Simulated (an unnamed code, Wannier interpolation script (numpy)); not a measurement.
# PbSe: Hall response at cheaper and tighter settings, part 2 of 2

Aim: repeat the whole chain for PbSe with tighter settings, and see what each step buys.

unnamed code; PBE, plane waves, spinors with spin–orbit coupling; Wannier interpolation.

So far. Step 8 (Self-consistent run, the unnamed code): The run, held to time reversal, converged; its Fermi energy lies at 8.92 eV on this program's zero. Step 8 (Self-consistent run, the unnamed code): Against the run before, the free energy moves by 2.1 meV an atom.

**9. The Wannier set**

Level of this step: PBE plane-wave DFT on spinors with spin-orbit coupling, PAW potentials; Wannier functions (unnamed code).

The Wannier step is made anew for this run.

Trial orbitals: Pb 6s, Pb 6p, Se 4s and Se 4p (16 spinor functions). The windows are counted from the Fermi energy of the run before: outer to 11.2 eV above it, frozen to 2.0 eV.

Contents of input.yaml:

```yaml
crystal:
  lattice:
    - [0.0, 3.06065, 3.06065]
    - [3.06065, 0.0, 3.06065]
    - [3.06065, 3.06065, 0.0]
  atoms:
    - { symbol: Pb, position: [0.0, 0.0, 0.0] }
    - { symbol: Se, position: [0.5, 0.5, 0.5] }
kpoints:
  mp_grid: { grid: [8, 8, 8] }
scf:
  occupations: { method: fermi_dirac, width: 0.05 }
  n_extra_bands: 8
  max_iter: 120
hamiltonian:
  xc: pbe
magnetization:
  noncollinear: true
  spin_orbit: true
checkpoint:
  read: ck
output:
  wannier:
    kmesh: [5, 5, 5]
    projections:
      - { species: Pb, l: s, shell: 6 }
      - { species: Pb, l: p, shell: 6 }
      - { species: Se, l: s, shell: 4 }
      - { species: Se, l: p, shell: 4 }
    seedname: w
    disentanglement: { window: [-4.77, 20.17], frozen_window: [-4.77, 10.9] }
```

Run with:

```console
$ dft run input.yaml --threads 4 --pin off --max-ram 9216MiB --backend cpu --events-out ev --progress --plain --runs-dir out
```

Numbers of over 12 decimals in the logs are rounded to 6 here.

Output:

```text
[...]
Crystal: 2 atoms, lattice volume = 57.342 Å³
Basis set: ecut = 420 eV, 1139 PW (Γ)
Bands: 38, of which v1, the nominal top of the filled ones, is band 30 counted from 1 (29 counted from 0)
Symmetry: 48 space group operations + 48 with time reversal
[...]
k-points: 29 of 512
Projection manifold: j_resolved (fully-relativistic pseudo-atomic orbitals)
[...]
k-point 0: bands = [... 26 lower, 7.2745, 7.2745, 7.2745, 7.2745, 12.0639, 12.0639, 14.4257, 14.4257, ... 4 higher]
  k-point 1: bands = [... 26 lower, 7.3067, 7.3067, 7.4872, 7.4872, 11.5144, 11.5144, 13.3001, 13.3001, ... 4 higher]
  k-point 2: bands = [... 26 lower, 7.4016, 7.4016, 7.9756, 7.9756, 10.4647, 10.4647, 11.8594, 11.8594, ... 4 higher]
  k-point 28: bands = [... 26 lower, 4.8224, 4.8224, 8.1783, 8.1783, 10.6732, 10.6732, 13.8493, 13.8493, ... 4 higher]
[key lines of the parts left out:]
SCF converged after 3 iterations
Magnetization: |M| = 0.0000 μB,  M = (+0.0000, +0.0000, +0.0000) μB
Free energy (F): -17415.275128 eV
Fermi energy:    8.922204 eV
```

Run time: 8.9 s. Hardware: 4 threads of Intel Xeon Platinum 8488C (Sapphire Rapids), shared host; peak memory 0.9 GiB.

The run wrote the overlaps, projections and energies for the next step.

**10. Berry-phase sums**

The script again builds its own model from the overlaps and sums it.

Contents of berry.in:

```
seed = w
model = projections
fermi_energy = 8.92121
temperature = 300
threads = 4
meshes = 30 30 30  60 60 60  90 90 90
reduce_mesh = true
outer_window = -4.77 18.04
frozen_window = -4.77 11.37
subspace_iterations = 15
spread_steps = 150
start = atomic
broadening = 0.05
bands_file = bands.tsv
path = 0 0 0  0.5 0 0.5  0.625 0.25 0.625  0.375 0.375 0.75  0 0 0  0.5 0.5 0.5
check_window = 1.6
```

Run with:

```console
$ python berry.py berry.in
```

Output:

```text
Wannier interpolation of Berry-phase quantities

 bands 50, functions 16, k-points 125 (5 5 5), neighbours 8
 states in the outer window: 18 to 26; frozen: 10 to 14
 subspace: Omega_I = 24.9186 A^2 after 13 iterations; least singular value of the projections 5.58e-01; spread descent 17 steps; share on the trial orbitals 0.9986
 total spread 34.8679 A^2
   n      centre (A)                     spread (A^2)
   1    0.0000    0.0000    0.0000     1.5431
   2    0.0000    0.0000    0.0000     1.5431
   3    0.0000    0.0000    0.0000     3.0682
   4    0.0000    0.0000    0.0000     3.0682
   5    0.0000    0.0000    0.0000     3.0682
   6    0.0000    0.0000    0.0000     3.0682
[...]
sums are averaged over 96 operations of the point group (48 with time reversal)

 bands on the path within 1.6 eV of the Fermi level: miss against the run's own, r.m.s. 20.7 meV, largest 66 meV (302 levels)
 model ready after 2 s

 anomalous Hall conductivity at the Fermi level (S/cm)
   mesh            T = 0: yz          zx          xy    |  T: yz          zx          xy       seconds   points summed
   30   30   30          0.0         0.0         0.0  |         0.0         0.0         0.0       4.0     27000
   60   60   60          0.0         0.0         0.0  |         0.0         0.0         0.0       1.4      9000
   90   90   90          0.0         0.0         0.0  |         0.0         0.0         0.0       3.7     24375
 mesh 30 30 30: spin Hall z:xy x:yz y:zx     216.4     216.4     216.4; orbital      -6.4      -6.4      -6.4; Nernst   0.000   0.000   0.000
 mesh 60 60 60: spin Hall z:xy x:yz y:zx     218.1     218.1     218.1; orbital      -7.6      -7.6      -7.6; Nernst   0.000   0.000   0.000
 mesh 90 90 90: spin Hall z:xy x:yz y:zx     218.0     218.0     218.0; orbital      -7.5      -7.5      -7.5; Nernst   0.000   0.000   0.000
 largest part removed by the averaging on the shifted mesh 30 30 30 (noise of model and mesh): ahc 0, shc 2, ohc 1

 at the Fermi level, T = 300 K: states below 10.000, density of states 0.002 /eV a cell
[...]
plasma energies xx yy zz (eV):    0.101    0.101    0.101
[...]
spin Hall conductivity ((hbar/e) S/cm); rows current, columns field
   x         0.0        0.0        0.0
             0.0        0.0      218.0
             0.0     -218.0        0.0
   y         0.0        0.0     -218.0
             0.0        0.0        0.0
           218.0        0.0        0.0
   z         0.0      218.0        0.0
          -218.0        0.0        0.0
             0.0        0.0        0.0
 orbital (atom-centred) Hall conductivity ((hbar/e) S/cm); rows current, columns field
   x         0.0        0.0        0.0
             0.0        0.0       -7.5
             0.0        7.5        0.0
   y         0.0        0.0        7.5
             0.0        0.0        0.0
            -7.5        0.0        0.0
   z         0.0       -7.5        0.0
             7.5        0.0        0.0
             0.0        0.0        0.0
[...]
done after 11 s
```

The job ended after 12 s (4 threads; peak memory 0.24 GiB; 37 s of CPU time).

The model follows the run's bands within 1.6 eV of the Fermi energy to 21 meV r.m.s. and 66 meV at worst, inside the 50 and 400 meV that were set as limits.

On the meshes from coarse to fine the spin Hall component z:xy at 300 K reads 216, 218 and 218 (hbar/e) S/cm. The last step changes it by under 1 %, so at the Fermi energy the sum has settled for this model.

**11. The runs together**

| run | spin Hall conductivity ((hbar/e) S/cm) | miss along the path near the Fermi energy, r.m.s. (eV) | core-minutes |
| --- | --- | --- | --- |
| 420 eV, SCF 6×6×6, Wannier 4×4×4 | 239 | 0.0149 | 1.4 |
| 420 eV, SCF 8×8×8, Wannier 5×5×5 | 218 | 0.0207 | 1.7 |

The runs together, line z:xy. Table of spin Hall conductivity, z:xy by shift of the Fermi energy, zero at the neutral filling; values in (hbar/e) S/cm:

| shift of the Fermi energy (eV) | 420 eV, SCF 6×6×6, Wannier 4×4×4 | 420 eV, SCF 8×8×8, Wannier 5×5×5 |
| --- | --- | --- |
| -1.50 | 347 | 326 |
| -1.35 | 359 | 352 |
| -1.20 | 354 | 350 |
| -1.05 | 341 | 338 |
| -0.95 | 329 | 327 |
| -0.80 | 314 | 313 |
| -0.65 | 282 | 288 |
| -0.50 | 231 | 239 |
| -0.35 | 170 | 175 |
| -0.20 | 179 | 158 |
| -0.05 | 238 | 208 |
| 0.00 | 239 | 218 |
| 0.05 | 238 | 219 |
| 0.20 | 179 | 176 |
| 0.35 | 141 | 142 |
| 0.50 | 137 | 139 |
| 0.65 | 148 | 151 |
| 0.80 | 174 | 176 |
| 0.95 | 202 | 205 |
| 1.05 | 215 | 218 |
| 1.20 | 230 | 230 |
| 1.35 | 238 | 237 |
| 1.50 | 243 | 238 |

**12. Summary of results**

```
spin Hall conductivity z:xy, 420 eV, SCF 6×6×6, Wannier 4×4×4 : 239 (hbar/e) S/cm
spin Hall conductivity z:xy, 420 eV, SCF 8×8×8, Wannier 5×5×5 : 218 (hbar/e) S/cm
```

What this shows: Runs whose values don't stand are left out. From the first to the last of the runs compared the spin Hall conductivity goes from 239 to 218 (hbar/e) S/cm, at 1.2 times the cost; the last two runs agree within 10 %. Some of the Wannier steps also ran the program's own minimisation, which adds to their cost and isn't used in the sums. Only the intrinsic part is computed; wherever there are carriers, scattering adds side-jump and skew parts of either sign.

[Logs and program files are shortened in this print: banners, set-up blocks, solver, clock and traceback lines can be left out without a mark of their own.]

[Logs are printed without paths, hosts, clocks, repeated set-up lines and the standing remarks that a program may print on its own settings, such as how far it seeks lower states.]

[Hosts, paths, dates, database ids (printed as entryN), source tags and the programs' standing remarks are cut or masked in the printed files.]

[Where a cell is said to come from a database of computed structures, the database is the Materials Project.]

[Lattice constants of own cells that a recipe calls measured were typed without a cited source.]
